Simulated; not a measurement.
**Lattice dynamics of AlAs (F-43m)**

It takes space group F-43m (No. 216, cubic). The conventional cell has a = 5.629 Å, b = 5.629 Å, c = 5.629 Å, α = 90.00°, β = 90.00°, γ = 90.00°. Nearest to Al lie 4 As at 2.44 Å. As has 4 Al at 2.44 Å nearest. Farther neighbours are not listed.

```xyz
2
Lattice="0.0000 2.8144 2.8144 2.8144 0.0000 2.8144 2.8144 2.8144 0.0000" Properties=species:S:1:pos:R:3 pbc="T T T"
Al    0.0000    0.0000    0.0000
As    1.4072    1.4072    1.4072
```

| Item | Value |
| --- | --- |
| method | DFT LDA, scalar-relativistic, plane waves, PAW; PAW set soft_1 |
| program | unnamed code |
| settings of one run | cutoff 420 eV, 12×12×12 k-mesh, 4×4×4 q-mesh, fixed occupations, PAW set soft 1 |
| cost | 6 runs, 5.7 min in all on 4 threads of Arm Neoverse V2, shared host (the runs of this entry) |
| notes | The program’s warnings: phonon interpolation lacks quadrupole term. The program warns that the interpolation holds no quadrupole term, so branches close to Γ can be off in this crystal. The PAW files were made for PBE and serve the other functionals too. With the macroscopic field of the longitudinal modes the top of the zone-centre spectrum lies at 394 cm⁻¹, against 358 cm⁻¹ without it. Averaged over orientations, the strongest Raman line at 532 nm and 300 K is at 358 cm⁻¹, among the modes without the field; their longitudinal partners can be Raman active too. The tensors are the static, non-resonant ones, while 532 nm light (2.33 eV) lies above the computed gap. With the field response the log warns that the k mesh is coarse for the force constants too, so the frequencies may not be converged. These are harmonic frequencies at zero temperature: anharmonic shifts, linewidths and thermal expansion are left out. |
| space group after relaxation (within 0.01 Å) | F-43m |
| volume per atom | 22.3 Å³ |
| gap on the k-mesh | 1.32 eV |
| highest optical mode at the zone centre (no LO-TO term) | 358 cm⁻¹ |
| top of the zone-centre spectrum with the field | 394 cm⁻¹ |
| lowest optical zone-centre mode | 358 cm⁻¹ |
| mean high-frequency dielectric constant | 9.44 |
| mean static dielectric constant | 11.4 |
| largest Born charge (third of the trace) | 2.15 e |
| lowest mode on the q mesh (acoustic modes at Γ apart) | 59.0 cm⁻¹ |
| highest frequency on the path or at a solved wavevector | 394 cm⁻¹ |
| zero-point energy per atom | 44.0 meV |
| heat capacity at 300 K | 22.0 J/(mol atoms K) |
| vibrational entropy at 300 K | 27.5 J/(mol atoms K) |
| Debye temperature (second moment) | 491 K |
| imaginary modes on the 4×4×4 q mesh | none |

The structure is a minimum as far as tested: no mode is imaginary at the 8 irreducible wavevectors of the 4×4×4 mesh, and the softest away from the acoustic zeros lies at 59 cm⁻¹. Without the field, the optical modes at Γ form one degenerate level at 358 cm⁻¹.

[Logs are printed without paths, hosts, clocks, repeated set-up lines and the standing remarks that a program may print on its own settings, such as how far it seeks lower states.]

[Hosts, paths, dates, database ids (printed as entryN), source tags and the programs' standing remarks are cut or masked in the printed files.]
